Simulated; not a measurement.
**The vacancy V_C in C (Fd-3m) at charge +1**

One charge state (+1) of a vacancy in C (Fd-3m), run in a cell of 128 host atoms with 1 C taken out.

Program: an electronic-structure code. Level of theory: plane-wave PAW DFT, PBEsol; relaxation and single points of a defect supercell at fixed charge in a uniform background. Results are calculated unless marked as measured.

## 1. The structure

The cell holds 127 atoms: 127 C. Its edges and angles: a = 10.052 Å, b = 10.052 Å, c = 10.052 Å, α = 60.0°, β = 60.0°, γ = 60.0°. It derives from C (space group Fd-3m). Nearest the centre at fractional (0.500, 0.500, 0.500): C85 at 1.54 Å, C54 at 1.54 Å, C78 at 1.54 Å, C84 at 1.54 Å, C77 at 2.51 Å, C53 at 2.51 Å, C55 at 2.51 Å, C83 at 2.51 Å. The cell carries charge +1.

Known beforehand: the electronic dielectric constant, 5.87, and the static one, 5.87, from a response run on this crystal (DFPT, PBEsol) at that run's own cell.

The cell's shortest repeat is 10.1 Å.

Spin is on, and the cell's moment is fixed at 1 μB.

## 2. Relaxing the atoms, PBEsol

Each atom starts 0.05 Å or so off its site in a random direction: a symmetric start keeps its symmetry, and would miss off-centre moves and Jahn–Teller distortions. Forces are taken at one point at (¼, ¼, ¼). The cell holds 1 electron fewer than the neutral one, with a uniform background that keeps it neutral on the whole. The electron count is odd, so at least one spin is unpaired; this run locks the moment at 1 μB.

Contents of qp1_M1.relax/input.yaml:

```yaml
crystal:
  lattice:
    - [0.0, 1.77688093, 1.77688093]
    - [1.77688093, 0.0, 1.77688093]
    - [1.77688093, 1.77688093, 0.0]
  atoms:
    - { symbol: C, position: [0.0, 0.0, 0.0] }
    - { symbol: C, position: [0.25, 0.25, 0.25] }
  supercell: [4, 4, 4]
  defects: [{ vacancy: 84 }]
total_charge: 1
basis:
  ecutwfc: 420
  xc_grid: 2
hamiltonian:
  xc: pbesol
  pseudopotentials: { kind: paw, paw: { folder: soft_1 }, xc_functional: pbe }
kpoints:
  mp_grid: { grid: [1, 1, 1], shift: [0.25, 0.25, 0.25] }
magnetization:
  spin_polarized: true
  initial_magnetization: 1
  spin_locking: { lock_magnetization: hard }
scf:
  occupations: { method: fixed }
  max_iter: 100
output:
  forces: true
  charged_corrections: { epsilon: 5.87, static_epsilon: 5.87 }
relax:
  f_tol: 0.02
  max_steps: 80
  random_displacement: { amplitude: 0.05, seed: 2445 }
checkpoint:
  write: "../qp1_M1.relax.run"
  compress: false
  write_wavefunctions: true
  write_every: 100000
```

Launch:

```bash
> dft run input.yaml --threads 8 --pin off --max-ram 15073MiB --backend cpu --events-out ev --progress --plain --runs-dir out
```

Numbers of over 12 decimals in the logs are rounded to 6 here.

Output:

```text
[... repeated set-up lines and file paths are left out, and long positions are rounded to six places ...]
Engine: dft, aarch64-unknown-linux-gnu
Pseudopotentials: kind: paw
Pseudopotential: C, paw, valence charge 4, recommended cutoff 420 eV (normal), soft_1/C.paw
Functional definition: PBEsol
  exchange = pbesol_x
  correlation = pbesol_c
Crystal: 127 atoms, lattice volume = 718.100 Å³
Basis set: ecut = 420 eV, 14163 PW (Γ), exchange–correlation on 144×144×144 points (8 copies of the dense FFT grid, shifted against one another)
Bands: 381, of which v1, the nominal top of the filled ones, is band 254 counted from 1 (253 counted from 0)
Symmetry: 1 space group operations
k-points: 1
Non-local potential: C, projectors of the file, l = 0: 2, l = 1: 2, l = 2: 1
PAW form: soft (Blöchl's): semilocal exchange-correlation on the pseudo side does not see the compensation charge
PAW frozen core: C, regenerated for the run's functional, and the local potential with it (the file was generated under x = pbe(κ = 0.804, μ = 0.219515), c = pbe(β = 0.066725))
PAW one-centre angular grid: C, 110 points (default); XC on 64 Gauss nodes
Initial density: superposition of atomic densities (chi_scale 0.1, normalization cell)
Starting moments: Σ|m| = 1 μB on 127 of 127 sites
Initial wavefunctions: pseudopotential atomic-orbital guess
Functional: x = pbesol(κ = 0.804, μ = 0.123457), c = pbesol(β = 0.046)
SCF iter   1: F=—  HF=-31360.916995 eV  |F-HF|=—  |Δ(HF+E_count)|=         —  Δρ=7.05e-2 (↑6.97e-2 ↓7.05e-2)  dr2=1.01e2  dr2_m=1.40e-1  M=1.000 μB ∫|m|=1.003 μB  β_m=0.30  ethr=3.10e-3  ⟨swp⟩=5.0  Hψ=2576  notcnv=0  defer=250
preconditioner: auto → Resta (q_TF=auto, 2.575 Å⁻¹)  ε∞=4.3  [insulator: Δε(μ)=0.147 eV  Ē_g=17.109 eV  n_scr=180 (ndim 8)  ℏωp=31.2 eV  f_vac=0.000  ε∞_Penn≈4.3]
spin=Collinear: Resta preconditioning applied to the charge; magnetization (m = ρ↑ − ρ↓) channel mixes plain (no charge-response kernel on spin).
SCF iter   2: F=—  HF=-31342.695828 eV  |F-HF|=—  |Δ(HF+E_count)|=    1.82e1  Δρ=5.08e-2 (↑5.05e-2 ↓5.08e-2)  dr2=5.25e1  dr2_m=9.03e-2  M=1.000 μB ∫|m|=1.014 μB  β_m=0.65  ethr=3.10e-3  ⟨swp⟩=3.0  Hψ=1290  notcnv=0  defer=250
SCF iter   3: F=—  HF=-31322.767230 eV  |F-HF|=—  |Δ(HF+E_count)|=    1.99e1  Δρ=1.04e-2 (↑1.04e-2 ↓5.31e-3)  dr2=2.03e0  dr2_m=7.15e-2  M=1.000 μB ∫|m|=1.124 μB  β_m=0.62  ethr=3.10e-3  ⟨swp⟩=3.0  Hψ=1169  notcnv=0  defer=248
SCF iter   4: F=—  HF=-31322.744905 eV  |F-HF|=—  |Δ(HF+E_count)|=   2.23e-2  Δρ=6.14e-3 (↑6.14e-3 ↓3.06e-3)  dr2=6.31e-1  dr2_m=3.37e-2  M=1.000 μB ∫|m|=1.170 μB  β_m=0.57  ethr=4.01e-4  ⟨swp⟩=3.0  Hψ=892  notcnv=0  defer=251
SCF iter   5: F=—  HF=-31322.732784 eV  |F-HF|=—  |Δ(HF+E_count)|=   1.21e-2  Δρ=3.53e-3 (↑3.53e-3 ↓1.54e-3)  dr2=1.70e-1  dr2_m=1.58e-2  M=1.000 μB ∫|m|=1.183 μB  β_m=0.75  ethr=1.25e-4  ⟨swp⟩=3.0  Hψ=527  notcnv=0  defer=251
SCF iter   6: F=—  HF=-31322.744687 eV  |F-HF|=—  |Δ(HF+E_count)|=   1.19e-2  Δρ=2.01e-3 (↑2.01e-3 ↓4.20e-4)  dr2=4.70e-2  dr2_m=6.29e-3  M=1.000 μB ∫|m|=1.201 μB  β_m=0.69  ethr=3.35e-5  ⟨swp⟩=3.0  Hψ=618  notcnv=0  defer=251
SCF iter   7: F=—  HF=-31322.742688 eV  |F-HF|=—  |Δ(HF+E_count)|=   2.00e-3  Δρ=6.02e-4 (↑6.02e-4 ↓2.76e-4)  dr2=3.41e-3  dr2_m=9.17e-4  M=1.000 μB ∫|m|=1.207 μB  β_m=0.73  ethr=9.26e-6  ⟨swp⟩=2.5  Hψ=787  notcnv=0  defer=251
SCF iter   8: F=—  HF=-31322.742646 eV  |F-HF|=—  |Δ(HF+E_count)|=   4.25e-5  Δρ=3.43e-4 (↑3.43e-4 ↓2.24e-4)  dr2=1.16e-3  dr2_m=4.09e-4  M=1.000 μB ∫|m|=1.215 μB  β_m=0.81  ethr=6.73e-7  ⟨swp⟩=2.5  Hψ=1092  notcnv=0  defer=251
SCF iter   9: F=—  HF=-31322.742971 eV  |F-HF|=—  |Δ(HF+E_count)|=   3.25e-4  Δρ=1.83e-4 (↑1.83e-4 ↓6.83e-5)  dr2=2.02e-4  dr2_m=9.41e-5  M=1.000 μB ∫|m|=1.218 μB  β_m=0.87  ethr=2.29e-7  ⟨swp⟩=2.0  Hψ=963  notcnv=0  defer=251
SCF iter  10: F=—  HF=-31322.743089 eV  |F-HF|=—  |Δ(HF+E_count)|=   1.18e-4  Δρ=9.43e-5 (↑9.43e-5 ↓2.93e-5)  dr2=5.94e-5  dr2_m=2.07e-5  M=1.000 μB ∫|m|=1.220 μB  β_m=0.93  ethr=3.98e-8  ⟨swp⟩=3.0  Hψ=1011  notcnv=0  defer=251
SCF iter  11: F=—  HF=-31322.743113 eV  |F-HF|=—  |Δ(HF+E_count)|=   2.39e-5  Δρ=3.73e-5 (↑3.73e-5 ↓1.72e-5)  dr2=1.27e-5  dr2_m=3.63e-6  M=1.000 μB ∫|m|=1.221 μB  β_m=0.97  ethr=1.17e-8  ⟨swp⟩=2.5  Hψ=1001  notcnv=0  defer=251
SCF iter  12: F=—  HF=-31322.743116 eV  |F-HF|=—  |Δ(HF+E_count)|=   2.98e-6  Δρ=2.76e-5 (↑2.76e-5 ↓7.09e-6)  dr2=6.43e-6  dr2_m=1.64e-6  M=1.000 μB ∫|m|=1.221 μB  β_m=0.98  ethr=1.97e-9  ⟨swp⟩=4.0  Hψ=1678  notcnv=0
SCF iter  13: F=—  HF=-31322.743117 eV  |F-HF|=—  |Δ(HF+E_count)|=   5.49e-7  Δρ=1.54e-5 (↑1.54e-5 ↓4.77e-6)  dr2=2.20e-6  dr2_m=5.02e-7  M=1.000 μB ∫|m|=1.220 μB  β_m=0.99  ethr=1.27e-9  ⟨swp⟩=3.0  Hψ=1437  notcnv=0
SCF iter  14: F=-31322.743117 eV  HF=-31322.743117 eV  |F-HF|=3.86e-7  |Δ(HF+E_count)|=   2.63e-7  Δρ=6.89e-6 (↑6.89e-6 ↓1.76e-6)  dr2=5.36e-7  dr2_m=8.51e-8  M=1.000 μB ∫|m|=1.220 μB  ethr=4.34e-10  ⟨swp⟩=3.0  Hψ=1326  notcnv=0
SCF 1 converged in 14 iterations: F = -31322.743117 eV  dr2 = 5.36e-7
  greatest PAW one-centre occupation: 0.678 electrons in one spin orbital (limit 2), on the C atom at site 84 (counted from 0), in its partial waves of l = 0
relax step   1: F+E_penalty+E_count = -31322.74311651 eV  Δ(F+E_penalty+E_count) = +0.000e0 eV  max|allowed force component| = 3.979e0 eV/Å  Δτ_max = 0.0000 Å  (14 SCF iters, dr2 threshold 1.00e-5 eV, accepted)
[... the SCF cycles and remarks between the steps are left out from here to the last step ...]
relax step   2: F+E_penalty+E_count = -31329.38136317 eV  Δ(F+E_penalty+E_count) = -6.638e0 eV  max|allowed force component| = 2.265e0 eV/Å  Δτ_max = 0.1371 Å  (7 SCF iters, dr2 threshold 1.00e-4 eV, accepted)
relax step   3: F+E_penalty+E_count = -31330.95697511 eV  Δ(F+E_penalty+E_count) = -1.576e0 eV  max|allowed force component| = 3.191e-1 eV/Å  Δτ_max = 0.0580 Å  (9 SCF iters, dr2 threshold 1.00e-4 eV, accepted)
relax step   4: F+E_penalty+E_count = -31330.96961214 eV  Δ(F+E_penalty+E_count) = -1.264e-2 eV  max|allowed force component| = 2.437e-1 eV/Å  Δτ_max = 0.0286 Å  (9 SCF iters, dr2 threshold 6.37e-6 eV, accepted)
relax step   5: F+E_penalty+E_count = -31330.99804870 eV  Δ(F+E_penalty+E_count) = -2.844e-2 eV  max|allowed force component| = 4.263e-2 eV/Å  Δτ_max = 0.0102 Å  (9 SCF iters, dr2 threshold 3.71e-6 eV, accepted)
relax step   6: F+E_penalty+E_count = -31330.99837072 eV  Δ(F+E_penalty+E_count) = -3.220e-4 eV  max|allowed force component| = 2.039e-2 eV/Å  Δτ_max = 0.0015 Å  (8 SCF iters, accepted)
SCF iter   1: F=—  HF=-31330.999153 eV  |F-HF|=—  |Δ(HF+E_count)|=         —  Δρ=8.47e-5 (↑8.47e-5 ↓4.94e-5)  dr2=9.16e-5  dr2_m=9.23e-6  M=1.000 μB ∫|m|=1.146 μB  β_m=0.30  ethr=1.43e-7  ⟨swp⟩=4.0  Hψ=1421  notcnv=0  defer=242
SCF iter   2: F=—  HF=-31330.998430 eV  |F-HF|=—  |Δ(HF+E_count)|=   7.23e-4  Δρ=4.94e-5 (↑4.94e-5 ↓3.73e-5)  dr2=2.24e-5  dr2_m=4.25e-6  M=1.000 μB ∫|m|=1.146 μB  β_m=0.46  ethr=1.81e-8  ⟨swp⟩=2.0  Hψ=784  notcnv=0  defer=238
SCF iter   3: F=—  HF=-31330.998429 eV  |F-HF|=—  |Δ(HF+E_count)|=   1.56e-6  Δρ=2.88e-5 (↑2.88e-5 ↓1.53e-5)  dr2=5.57e-6  dr2_m=1.90e-6  M=1.000 μB ∫|m|=1.146 μB  β_m=0.53  ethr=4.42e-9  ⟨swp⟩=2.0  Hψ=853  notcnv=0  defer=238
SCF iter   4: F=—  HF=-31330.998430 eV  |F-HF|=—  |Δ(HF+E_count)|=   1.19e-6  Δρ=1.06e-5 (↑1.06e-5 ↓7.65e-6)  dr2=1.91e-7  dr2_m=5.19e-7  M=1.000 μB ∫|m|=1.146 μB  β_m=0.76  ethr=1.10e-9  ⟨swp⟩=2.5  Hψ=971  notcnv=0  defer=238
SCF iter   5: F=—  HF=-31330.998431 eV  |F-HF|=—  |Δ(HF+E_count)|=   1.03e-6  Δρ=6.65e-6 (↑6.65e-6 ↓2.87e-6)  dr2=2.08e-7  dr2_m=1.42e-7  M=1.000 μB ∫|m|=1.146 μB  β_m=0.88  ethr=1.97e-11  ⟨swp⟩=4.5  Hψ=1988  notcnv=0
iter 6 did not close the SCF: its close was put off for a magnetic moment that had not settled (scf_convergence_deferred on its scf_iter line)
SCF iter   6: F=-31330.998431 eV  HF=-31330.998431 eV  |F-HF|=5.62e-8  |Δ(HF+E_count)|=   2.72e-7  Δρ=1.84e-6 (↑1.84e-6 ↓1.01e-6)  dr2=7.08e-8  dr2_m=4.80e-9  M=1.000 μB ∫|m|=1.146 μB  β_m=0.78  ethr=1.97e-11  ⟨swp⟩=2.0  Hψ=1981  notcnv=0
SCF iter   7: F=-31330.998431 eV  HF=-31330.998431 eV  |F-HF|=7.30e-9  |Δ(HF+E_count)|=   2.31e-9  Δρ=6.80e-7 (↑6.80e-7 ↓4.37e-7)  dr2=9.87e-9  dr2_m=5.81e-10  M=1.000 μB ∫|m|=1.146 μB  ethr=1.40e-11  ⟨swp⟩=1.0  Hψ=1728  notcnv=0
SCF 7 converged in 7 iterations: F = -31330.998431 eV  dr2 = 9.87e-9
relax step   7: F+E_penalty+E_count = -31330.99843135 eV  Δ(F+E_penalty+E_count) = -6.063e-5 eV  max|allowed force component| = 3.633e-3 eV/Å  Δτ_max = 0.0012 Å  (7 SCF iters, accepted)
NSCF: frozen V_eff on 1 k-points
the band table was solved once a step of the walk had ended and its energy, with any forces and stress, was formed, with the checks that follow a solve (3738 applications of the Hamiltonian). They found nothing against the state; [...]
SCF converged after 7 iterations
Stability checked in part: among states of this total moment the steps that led to this state did not find it unstable. No probe was made; neither looks for a lower state of another moment (fixed_total_moment; see scf.lower_state_search)
Magnetization: 1.0000 μB (254.0000 up, 253.0000 down)
Absolute magnetization: 1.1471 μB (∫|ρ↑−ρ↓|, with the PAW one-centre terms)
Spin contamination: 0.0033 ħ² per cell (⟨S²⟩ above its minimum at these occupations)
Per-site moments (μB) at R_I (Å): [(-8.296026309844928e-5, 0.634373), (0.000187125, 0.634561), (-2.1742466439194363e-5, 0.634237), [... 124 left out ...]
Free energy (F): -31330.998431 eV
Harris-Foulkes:  -31330.998431 eV  (|F-HF|=7.30e-9)
Internal energy: -31330.998431 eV  (E = F + TS)
E sigma→0 (E₀):  -31330.998431 eV
Fermi energy:    14.303438 (↑ 14.303438, ↓ 12.964406) eV
--- Per-component energies (eV) ---
  E_band       = 2185.126062
  E_kinetic    = 11401.127828
  E_local      = -7201.673891  (includes V_loc(G=0)·N_el)
  E_nonlocal   = 2916.481307
  E_hartree    = 1752.855510
  E_xc         = -6010.676690
  E_vxc        = -7445.498981  (∫ρ·V_xc dr)
  E_paw        = -12201.173495  (= ΣΔE_a)
  E_vpaw       = -991.023799  (= ΣTr[D̂ρ^β])
  E_aug_tail   = 0.002575  (compensation charges beyond the density's cutoff)
  E_ewald      = -21990.621337
  E_core_change = 2.679762  (= ΣΔE_core)
  E_smearing   = -0.000000  (= −TS)
  E_closure    = 0.000000  (closes the sum)
  E_deformation_potential = 21.637893  (in the stress; not in F)
  Σ components = -31330.998431   (vs F -31330.998431, Δ=0.00e0)
--- Forces (eV/Å), atoms counted from 1 ---
  atom   1  C     -0.00048040     0.00007118     0.00012758
  atom   2  C      0.00002885    -0.00013880    -0.00029405
  [... 50 atoms left out ...]
  atom  53  C      0.00355110    -0.00147900    -0.00147519
  atom  54  C     -0.00321736    -0.00038216    -0.00011463
  atom  55  C      0.00211790     0.00055857    -0.00093572
  [... 5 atoms left out ...]
  atom  61  C      0.00256999    -0.00113778    -0.00034179
  [... 16 atoms left out ...]
  atom  78  C      0.00064275     0.00182339     0.00210815
  atom  79  C      0.00138504    -0.00124696     0.00029702
  [... 4 atoms left out ...]
  atom  84  C      0.00092817     0.00057165    -0.00118014
  atom  85  C     -0.00290194     0.00278913     0.00017279
  [... 6 atoms left out ...]
  atom  92  C      0.00023930    -0.00270447    -0.00070201
  [... 15 atoms left out ...]
  atom 108  C      0.00127686    -0.00144130     0.00101117
  [... 19 atoms left out ...]
  max |Σ_I F_I| component: 5.07e-5 eV/Å
--- Charged-cell corrections in eV (Makov–Payne, q = +1.000 e, ε = 5.870) ---
  F (periodic)     = -31330.998431  (uncorrected; the corrections below are reported, never added to it)
  E_corr1          = +0.395605  (monopole, q²α_M/2εL)
  F Makov-Payne    = -31330.602826  (F + E_corr1; no measured alignment; for a localised charge, not one spread in a band: unchecked)
  no potential alignment in this run, which stands beside a crystal: run the host's input off dft write-host-input, and read the two finished runs by dft place-levels (neither reads a slab, a wire or a sheet, whose cell leaves a vacuum)
--- Band table (eV) ---
  k-point 0 ↑: bands = ["-8.1676", "-7.3005", "-6.7685", "-6.7685", [... 373 left out ...] "24.1975", "24.1975", "24.3435", "24.3681"]
  k-point 0 ↓: bands = ["-8.1605", "-7.2926", "-6.7636", "-6.7635", [... 373 left out ...] "24.2067", "24.2234", "24.3460", "24.3762"]
--- Relaxed structure (7 steps of the walk, 7 accepted, 0 SCFs on fresh bases) ---
  F+E_penalty+E_count = -31330.99843135 eV   max|allowed force component| = 3.633e-3 eV/Å
  atoms:
    - { symbol: C, position: [-0.000473, -4.0337129300339116e-5, 4.0036584065776044e-5] }
    - { symbol: C, position: [0.062062, 0.062489, 0.062571] }
    [... 50 atoms left out ...]
    - { symbol: C, position: [0.251128, 0.499656, 0.499740] }
    - { symbol: C, position: [0.296255, 0.566886, 0.566974] }
    - { symbol: C, position: [0.253033, 0.499372, 0.747900] }
    [... 5 atoms left out ...]
    - { symbol: C, position: [0.253039, 0.747815, 0.499454] }
    [... 16 atoms left out ...]
    - { symbol: C, position: [0.566445, 0.296678, 0.566954] }
    - { symbol: C, position: [0.498945, 0.253453, 0.747897] }
    [... 4 atoms left out ...]
    - { symbol: C, position: [0.566464, 0.566877, 0.296757] }
    - { symbol: C, position: [0.568054, 0.568530, 0.568593] }
    [... 6 atoms left out ...]
    - { symbol: C, position: [0.500234, 0.749266, 0.500749] }
    [... 15 atoms left out ...]
    - { symbol: C, position: [0.747392, 0.253449, 0.499453] }
    [... 19 atoms left out ...]
```

Wall time 4.8 min (8 threads of Arm Neoverse N1, shared host); peak memory 3.3 GiB; 34 min of CPU time.

Relaxation path:

```
step  energy less that of the first step (eV)  largest force component (eV/Å)
   1                                   0.0000                          3.9788
   2                                  -6.6382                          2.2646
   3                                  -8.2139                          0.3191
   4                                  -8.2265                          0.2437
   5                                  -8.2549                          0.0426
   6                                  -8.2553                          0.0204
   7                                  -8.2553                          0.0036
```

The atoms that moved most (Å, from the sites as typed, ahead of the random displacement, the mean shift of all atoms taken out):

```
atom      dx      dy      dz  length
 C85   0.085   0.085   0.085   0.148
 C78  -0.082   0.062  -0.082   0.131
 C84  -0.082  -0.081   0.062   0.131
 C54   0.062  -0.081  -0.081   0.131
 C61  -0.020   0.020   0.009   0.030
 C90   0.009   0.020  -0.020   0.030
 C55  -0.020   0.009   0.020   0.030
 C79   0.009  -0.020   0.020   0.030
```

The largest force component ends at 0.0036 eV/Å, within the tolerance of 0.02 eV/Å. The energy fell by 8.26 eV, counted from the randomly displaced start.

Neighbours of the ideal centre at the end:

```
atom  distance (Å)
 C84         1.668
 C78         1.669
 C54         1.672
 C85         1.684
C114         2.482
C108         2.482
 C90         2.484
 C79         2.485
 C61         2.487
 C55         2.487
 C83         2.502
 C77         2.503
 C53         2.505
C116         2.508
 C92         2.510
 C86         2.511
```

[end of part 1 of 2]

[Logs are printed without paths, hosts, clocks, repeated set-up lines and the standing remarks that a program may print on its own settings, such as how far it seeks lower states.]

[Hosts, paths, dates, database ids (printed as entryN), source tags and the programs' standing remarks are cut or masked in the printed files.]

[A defect's name tells the site on which it was built; relaxed atoms can leave that site.]

[For some hosts the program warned that the k-mesh of the response run may be too coarse for force constants and the static dielectric constant; such warnings are not shown here.]
